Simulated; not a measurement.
# TaC (Fm-3m): thermal expansion from first principles

Aim: the lattice, expansion, heat capacity and bulk modulus of TaC as it warms.

Method: DFT PBE+D3(BJ), scalar-relativistic, plane waves, PAW.

This is a report of a sequence of runs, with most program output left out.

The database entry behind the starting cell differs from later determinations by our own check (0.1 to 0.3 % short, probably kX units), so it need not match the best structure at ambient conditions.

## 1. The structure

Symmetry: Fm-3m, No. 225, cubic system. Conventional cell: a = 4.446 Å, b = 4.446 Å, c = 4.446 Å, α = 90.00°, β = 90.00°, γ = 90.00°. Nearest to Ta lie 6 C at 2.22 Å. Nearest to C lie 6 Ta at 2.22 Å. Farther neighbours are not listed.

## 2. A first coarse run

Before spending time, one coarse run tells the gap and the pressure of the starting cell.

input.yaml reads:

```yaml
crystal:
  lattice:
    - [0.0, 2.223, 2.223]
    - [2.223, 0.0, 2.223]
    - [2.223, 2.223, 0.0]
  atoms:
    - { symbol: Ta, position: [0.0, 0.0, 0.0] }
    - { symbol: C, position: [0.5, 0.5, 0.5] }
kpoints:
  mp_grid: { grid: [8, 8, 8] }
hamiltonian:
  xc: pbe
  dispersion: d3bj
scf:
  occupations: { method: gaussian, width: 0.1 }
output:
  forces: true
  stress: true
  eigenvalues: true
```

Command:

```
$ dft run input.yaml --threads 4 --pin off --max-ram 8192MiB --backend cpu --events-out ev --progress --plain --runs-dir out
```

Elapsed: 0.32 s, on 4 threads of Arm Neoverse V1, shared host; peak memory 0.23 GiB.

This step gave:

```
pressure          : -0.2893 GPa
volume per atom   : 10.99 Å³
gap on the k-mesh : 0 eV
```

The start is under -0.29 GPa at this level and looks like a metal on this mesh.

## 3. Relaxation

The vibrations must be taken about the equilibrium of this functional, not about the starting cell, so the structure is relaxed.

input.yaml, the sections that differ from step 2:

```yaml
kpoints:
  mp_grid: { grid: [16, 16, 16] }
output:
  forces: true
  stress: true
  eigenvalues: true
  write_density: true
  write_potential: true
  elf: true
  volumetric_format: npy
relax:
  adjacent_minimum: "off"
  f_tol: 0.005
  max_steps: 80
  cell: { stress_tol: 0.05 }
# crystal, hamiltonian, scf: as in step 2
```

Run time: 3.5 s. Hardware: 4 threads; peak memory 0.32 GiB.

Little changed from the start: no atom moved by 0.005 Å and no cell edge by 0.1 %.

Numbers from this step:

```yaml
pressure: -0.002759 GPa
volume_per_atom: 10.97 Å³
```

Electrostatic potential energy in the ac plane of the conventional cell at fractional y = 0.000, with atoms of Ta and C within 0.2 Å of it. With pseudopotentials it is smooth inside the atoms' cores, unlike the true potential.

Values in eV, 14 rows by 14 columns, each cell a mean:
```
-61 -42 -14   7  14  -4 -41 -52 -23  10  13  -2 -27 -55
-32 -20  -2  12  17  12  -4  -9   5  16  16   6 -11 -27
 -4   1  10  17  18  17  14  13  15  18  18  14   6  -2
 12  14  17  18  17  12   7   5   9  15  18  18  16  13
  7  13  18  17  10  -2 -14 -16  -9   4  15  18  16  10
-31  -9  13  14   1 -20 -42 -49 -32  -9   9  15   5 -23
-63 -31   7  12  -4 -32 -61 -65 -49 -16   5  13  -9 -52
-52 -23  10  13  -2 -27 -55 -61 -42 -14   7  14  -4 -41
 -9   5  16  16   6 -11 -27 -32 -20  -2  12  17  12  -4
 13  15  18  18  14   6  -2  -4   1  10  17  18  17  14
  5   9  15  18  18  16  13  12  14  17  18  17  12   7
-16  -9   4  15  18  16  10   7  13  18  17  10  -2 -14
-49 -32  -9   9  15   5 -23 -31  -9  13  14   1 -20 -42
-65 -49 -16   5  13  -9 -52 -63 -31   7  12  -4 -32 -61
```
Columns run along a (4.4 Å; values clipped at the 3rd and 97th percentile), rows up along c (4.4 Å), edges of the conventional cell, whose origin can differ from the input's. Atoms in or near the plane, at fractional coordinates: Ta at (0.00, 0.00), Ta at (0.50, 0.50), C at (0.50, 0.00), C at (0.00, 0.50).

ELF in the ac plane of the conventional cell at fractional y = 0.000, with atoms of Ta and C within 0.2 Å of it. It is the smooth field of the valence electrons, not physical close to the nuclei.

Ten even steps from '0' (0.12) to '9' (0.76), each cell a mean:
```
38627942793385
88316999983168
42014677753113
33321122112333
99730367521589
68932886851797
06934830672792
27933853862794
99831688831699
77531134201467
21123333332112
75215899973036
68517976893288
06727920693483
```
Columns run along a (4.4 Å), rows up along c (4.4 Å), edges of the conventional cell, whose origin can differ from the input's. Atoms in or near the plane, at fractional coordinates: Ta at (0.00, 0.00), Ta at (0.50, 0.50), C at (0.50, 0.00), C at (0.00, 0.50).

Valence density in the ac plane of the conventional cell at fractional y = 0.000, with atoms of Ta and C within 0.2 Å of it. It is the smooth field of the valence electrons, not physical close to the nuclei.

Values in e/Å³, 14 rows by 14 columns, each cell a mean:
```
4.2 4.2 2.1 0.6 0.6 1.2 1.7 1.7 1.5 0.9 0.5 1.1 3.3 4.4
3.6 2.6 1.0 0.4 0.5 0.8 1.2 1.3 1.0 0.6 0.4 0.6 1.8 3.3
1.2 0.8 0.4 0.3 0.3 0.5 0.6 0.7 0.6 0.4 0.3 0.3 0.6 1.1
0.6 0.5 0.3 0.3 0.3 0.4 0.6 0.7 0.5 0.3 0.3 0.3 0.4 0.5
0.9 0.7 0.5 0.3 0.4 1.0 2.1 2.4 1.6 0.6 0.3 0.4 0.6 0.9
1.6 1.3 0.7 0.5 0.8 2.6 4.2 4.4 3.6 1.6 0.5 0.6 1.0 1.5
1.8 1.6 0.9 0.6 1.2 3.6 4.2 3.6 4.4 2.4 0.7 0.7 1.3 1.7
1.7 1.5 0.9 0.5 1.1 3.3 4.4 4.2 4.2 2.1 0.6 0.6 1.2 1.7
1.3 1.0 0.6 0.4 0.6 1.8 3.3 3.6 2.6 1.0 0.4 0.5 0.8 1.2
0.7 0.6 0.4 0.3 0.3 0.6 1.1 1.2 0.8 0.4 0.3 0.3 0.5 0.6
0.7 0.5 0.3 0.3 0.3 0.4 0.5 0.6 0.5 0.3 0.3 0.3 0.4 0.6
2.4 1.6 0.6 0.3 0.4 0.6 0.9 0.9 0.7 0.5 0.3 0.4 1.0 2.1
4.4 3.6 1.6 0.5 0.6 1.0 1.5 1.6 1.3 0.7 0.5 0.8 2.6 4.2
3.6 4.4 2.4 0.7 0.7 1.3 1.7 1.8 1.6 0.9 0.6 1.2 3.6 4.2
```
Columns run along a (4.4 Å), rows up along c (4.4 Å), edges of the conventional cell, whose origin can differ from the input's. Atoms in or near the plane, at fractional coordinates: Ta at (0.00, 0.00), Ta at (0.50, 0.50), C at (0.50, 0.00), C at (0.00, 0.50).

## 4. Tight relaxation

The thresholds are tightened for a last relaxation ahead of the phonons, and where mesh or smearing change with them the cell follows.

input.yaml reads:

```yaml
crystal:
  lattice:
    - [0.0, 2.2222137718, 2.2222137718]
    - [2.2222137718, 0.0, 2.2222137718]
    - [2.2222137718, 2.2222137718, 0.0]
  atoms:
    - { symbol: Ta, position: [0.0, 0.0, 0.0] }
    - { symbol: C, position: [0.5, 0.5, 0.5] }
kpoints:
  mp_grid: { grid: [16, 16, 16] }
hamiltonian:
  xc: pbe
  dispersion: d3bj
scf:
  occupations: { method: methfessel_paxton, width: 0.2 }
output:
  forces: true
  stress: true
  eigenvalues: true
relax:
  adjacent_minimum: "off"
  f_tol: 0.001
  max_steps: 60
  cell: { stress_tol: 0.01 }
```

Wall time 3 s (4 threads); peak memory 0.29 GiB.

Little changed from the start: no atom moved by 0.005 Å and no cell edge by 0.1 %.

Numbers from this step:

```
pressure : -1.29e-4 GPa
```

The residual pressure is -1.3e-4 GPa, small enough for phonons.

## 5. Phonons on strained cells

Thermal expansion follows from how the free energy of the vibrations (and of the electrons in a metal) changes with strain, so the program makes strained cells, their phonons and a fit in one run.

input.yaml, the sections that differ from step 4:

```yaml
crystal:
  lattice:
    - [0.0, 2.2221613329, 2.2221613329]
    - [2.2221613329, 0.0, 2.2221613329]
    - [2.2221613329, 2.2221613329, 0.0]
  atoms:
    - { symbol: Ta, position: [0.0, 0.0, 0.0] }
    - { symbol: C, position: [0.5, 0.5, 0.5] }
output:
  eigenvalues: true
phonons:
  method: dfpt
  qmesh: [4, 4, 4]
  temperatures: { t_max: 1200.0, t_step: 50 }
  thermal_expansion: {}
# kpoints, hamiltonian, scf: as in step 4
# relax: removed
```

Run time: 25 min. Hardware: 4 threads; peak memory 3.5 GiB.

Numbers from this step:

- pressure: -0.03871 GPa
- volume expansion coefficient at 298 K: 16.28 1e-6/K
- C_P at 298 K: 18.62 J/mol-atom/K
- entropy at 298 K: 20.73 J/mol-atom/K
- isothermal bulk modulus at 298 K: 327.1 GPa
- Grüneisen parameter at 298 K: 1.923
- volume at 298 K: 11.06 Å³/atom
- principal linear expansion coefficients at 298 K: 5.427, 5.427, 5.427 1e-6/K

Strained cells of the study; zero-point energy where phonons were solved; the pressures are stresses at a fixed cutoff and can carry an offset from the finite basis. Expansion cells, by row:

```
cell  |a| (Å)  |b| (Å)  |c| (Å)  V (Å³/atom)  E - E_lowest (meV/atom)  pressure, compression positive (GPa)  gap (eV)  zero-point energy (meV/atom)
   1    3.143    3.143    3.143        10.97                        0                                 -0.05         -                             -
   2    3.168    3.168    3.168        11.24                    6.596                                -7.771         -                             -
   3    3.118    3.118    3.118        10.71                    6.702                                 8.488         -                             -
   4    3.143    3.143    3.143        10.97                        0                                -0.082         -                         71.47
   5    3.158    3.158    3.158        11.14                    2.649                                -5.005         -                         69.69
   6    3.168    3.168    3.168        11.24                    6.828                                -7.901         -                         68.59
   7    3.181    3.181    3.181        11.38                    15.14                                -11.51         -                         67.16
   8    3.112    3.112    3.112        10.65                     10.5                                 10.74         -                             -
   9    3.127    3.127    3.127        10.81                     2.56                                 5.161         -                             -
  10      3.2      3.2      3.2        11.59                    33.48                                -16.58         -                             -
```

Quasi-harmonic; a, b, c are the run's own cell vectors. Expansion, by row:

```
T (K)  a (Å)  b (Å)  c (Å)  alpha (deg)  beta (deg)  gamma (deg)  cell volume (Å³/cell)  alpha_a (1e-6/K)  alpha_b (1e-6/K)  alpha_c (1e-6/K)  alpha_V (1e-6/K)  C_P (J/mol-atom/K)  C_V (J/mol-atom/K)  S (J/mol-atom/K)  B_T (GPa)  B_S (GPa)  Grueneisen  extrapolation  fit error (1e-6/K)
    0  3.148  3.148  3.148           60          60           60                  22.06                 0                 0                 0                 0                   0                   0                 0      334.3      334.3           -              0                   0
   50  3.148  3.148  3.148           60          60           60                  22.06              1.28              1.28              1.28              3.83               3.927               3.925             1.396        334      334.2       2.164              0                   0
  100  3.148  3.148  3.148           60          60           60                  22.06              2.89              2.89              2.89              8.67               9.169               9.152             5.991      333.1      333.7       2.095              0                   0
  150  3.149  3.149  3.149           60          60           60                  22.08               3.7               3.7               3.7              11.1               12.03               11.99             10.27      331.8        333       2.042              0                   0
  200  3.149  3.149  3.149           60          60           60                  22.09              4.38              4.38              4.38             13.15               14.61               14.54             14.09      330.4      332.1       1.988              0                   0
  250   3.15   3.15   3.15           60          60           60                   22.1              4.97              4.97              4.97              14.9               16.86               16.74              17.6      328.7      331.1       1.948              0                   0
298.1  3.151  3.151  3.151           60          60           60                  22.12              5.43              5.43              5.43             16.28               18.62               18.45             20.73      327.1      330.1       1.923              0                0.01
  300  3.151  3.151  3.151           60          60           60                  22.12              5.44              5.44              5.44             16.33               18.68                18.5             20.84        327      330.1       1.922              0                0.01
  350  3.152  3.152  3.152           60          60           60                  22.14              5.82              5.82              5.82             17.46               20.09               19.86             23.83      325.1      328.9       1.906              0                0.01
  400  3.153  3.153  3.153           60          60           60                  22.16              6.12              6.12              6.12             18.37               21.19                20.9             26.59      323.2      327.8       1.896              0                0.01
  450  3.154  3.154  3.154           60          60           60                  22.18              6.37              6.37              6.37             19.11               22.06               21.71             29.14      321.3      326.5        1.89              0                0.01
  500  3.155  3.155  3.155           60          60           60                   22.2              6.58              6.58              6.58             19.74               22.75               22.34              31.5      319.3      325.2       1.886              0                0.01
  550  3.156  3.156  3.156           60          60           60                  22.23              6.76              6.76              6.76             20.27               23.32               22.84              33.7      317.3      323.9       1.884              0                0.01
  600  3.157  3.157  3.157           60          60           60                  22.25              6.91              6.91              6.91             20.74               23.79               23.25             35.75      315.2      322.6       1.884              0                0.01
  650  3.158  3.158  3.158           60          60           60                  22.27              7.06              7.06              7.06             21.17               24.19               23.58             37.67      313.1      321.2       1.885              0                0.01
  700  3.159  3.159  3.159           60          60           60                   22.3              7.19              7.19              7.19             21.56               24.54               23.86             39.47        311      319.8       1.886              0                0.01
  750   3.16   3.16   3.16           60          60           60                  22.32              7.31              7.31              7.31             21.92               24.84               24.09             41.18      308.8      318.4       1.888              0                0.01
  800  3.161  3.161  3.161           60          60           60                  22.34              7.42              7.42              7.42             22.27               25.12                24.3             42.79      306.6        317       1.891              0                0.01
  850  3.163  3.163  3.163           60          60           60                  22.37              7.53              7.53              7.53              22.6               25.37               24.48             44.32      304.4      315.5       1.893              0                0.01
  900  3.164  3.164  3.164           60          60           60                  22.39              7.64              7.64              7.64             22.93                25.6               24.63             45.77      302.2        314       1.897              0                0.01
  950  3.165  3.165  3.165           60          60           60                  22.42              7.75              7.75              7.75             23.24               25.81               24.77             47.16      299.9      312.5         1.9              0                0.01
 1000  3.166  3.166  3.166           60          60           60                  22.45              7.85              7.85              7.85             23.56               26.01                24.9             48.49      297.6        311       1.904              0                0.01
 1050  3.168  3.168  3.168           60          60           60                  22.47              7.96              7.96              7.96             23.88               26.21               25.01             49.77      295.3      309.4       1.908              0                0.01
 1100  3.169  3.169  3.169           60          60           60                   22.5              8.06              8.06              8.06             24.19               26.39               25.11             50.99        293      307.9       1.912              0                0.01
 1150   3.17   3.17   3.17           60          60           60                  22.53              8.17              8.17              8.17             24.51               26.57               25.21             52.17      290.6      306.3       1.916              0                0.01
 1200  3.171  3.171  3.171           60          60           60                  22.56              8.28              8.28              8.28             24.83               26.75                25.3              53.3      288.2      304.7       1.921              0                0.02
```

Expansion coefficient against temperature; values in 1e-6/K:

```
temperature (K)  volume  principal 1
              0       0            0
             50    3.83         1.28
            100    8.67         2.89
            150    11.1          3.7
            200    13.2         4.38
            250    14.9         4.97
            298    16.3         5.43
            300    16.3         5.44
            350    17.5         5.82
            400    18.4         6.12
            450    19.1         6.37
            500    19.7         6.58
            550    20.3         6.76
            600    20.7         6.91
            650    21.2         7.06
            700    21.6         7.19
            750    21.9         7.31
            800    22.3         7.42
            850    22.6         7.53
            900    22.9         7.64
            950    23.2         7.75
           1000    23.6         7.85
           1050    23.9         7.96
           1100    24.2         8.06
           1150    24.5         8.17
           1200    24.8         8.28
```

At 298 K the volume expansion is 16.3 × 10⁻⁶/K and B_T is 327 GPa. The program raised the cutoff to 487.2 eV by itself: with no cutoff typed, the study takes about 1.16 times the default for its relaxations and scales it with the volume for the phonons.

## 6. What came out

| Property | Result |
| --- | --- |
| settings of these figures | PBE+D3(BJ), 487.2 eV, k 16×16×16, q 4×4×4 |
| volume expansion coefficient at 298 K | 16.28 1e-6/K |
| C_P at 298 K | 18.62 J/mol-atom/K |
| entropy at 298 K | 20.73 J/mol-atom/K |
| isothermal bulk modulus at 298 K | 327.1 GPa |
| Grüneisen parameter at 298 K | 1.923 |
| volume at 298 K | 11.06 Å³/atom |
| principal linear expansion coefficients at 298 K | 5.427, 5.427, 5.427 1e-6/K |

What this shows: Near room temperature TaC expands by 16.3 × 10⁻⁶/K in volume by PBE+D3(BJ), with C_P = 18.6 J/(mol K) per mole of atoms and B_T = 327 GPa. C_P at room temperature is 75 % of the classical 3R an atom, so the stiffest modes are still partly frozen out. In this metal the study includes the electrons' free energy, which adds a term that grows with temperature, so the heat capacities need not level off at 3R. The dispersion term is taken with its C6 weights frozen at the crystal at rest, in the force constants and, in the expansion study, in the energies too.

[Logs are printed without paths, hosts, clocks, repeated set-up lines and the standing remarks that a program may print on its own settings, such as how far it seeks lower states.]

[Hosts, paths, dates, database ids (printed as entryN), source tags and the programs' standing remarks are cut or masked in the printed files.]

[A step with changed settings may run another functional than the one named; its input shows which.]
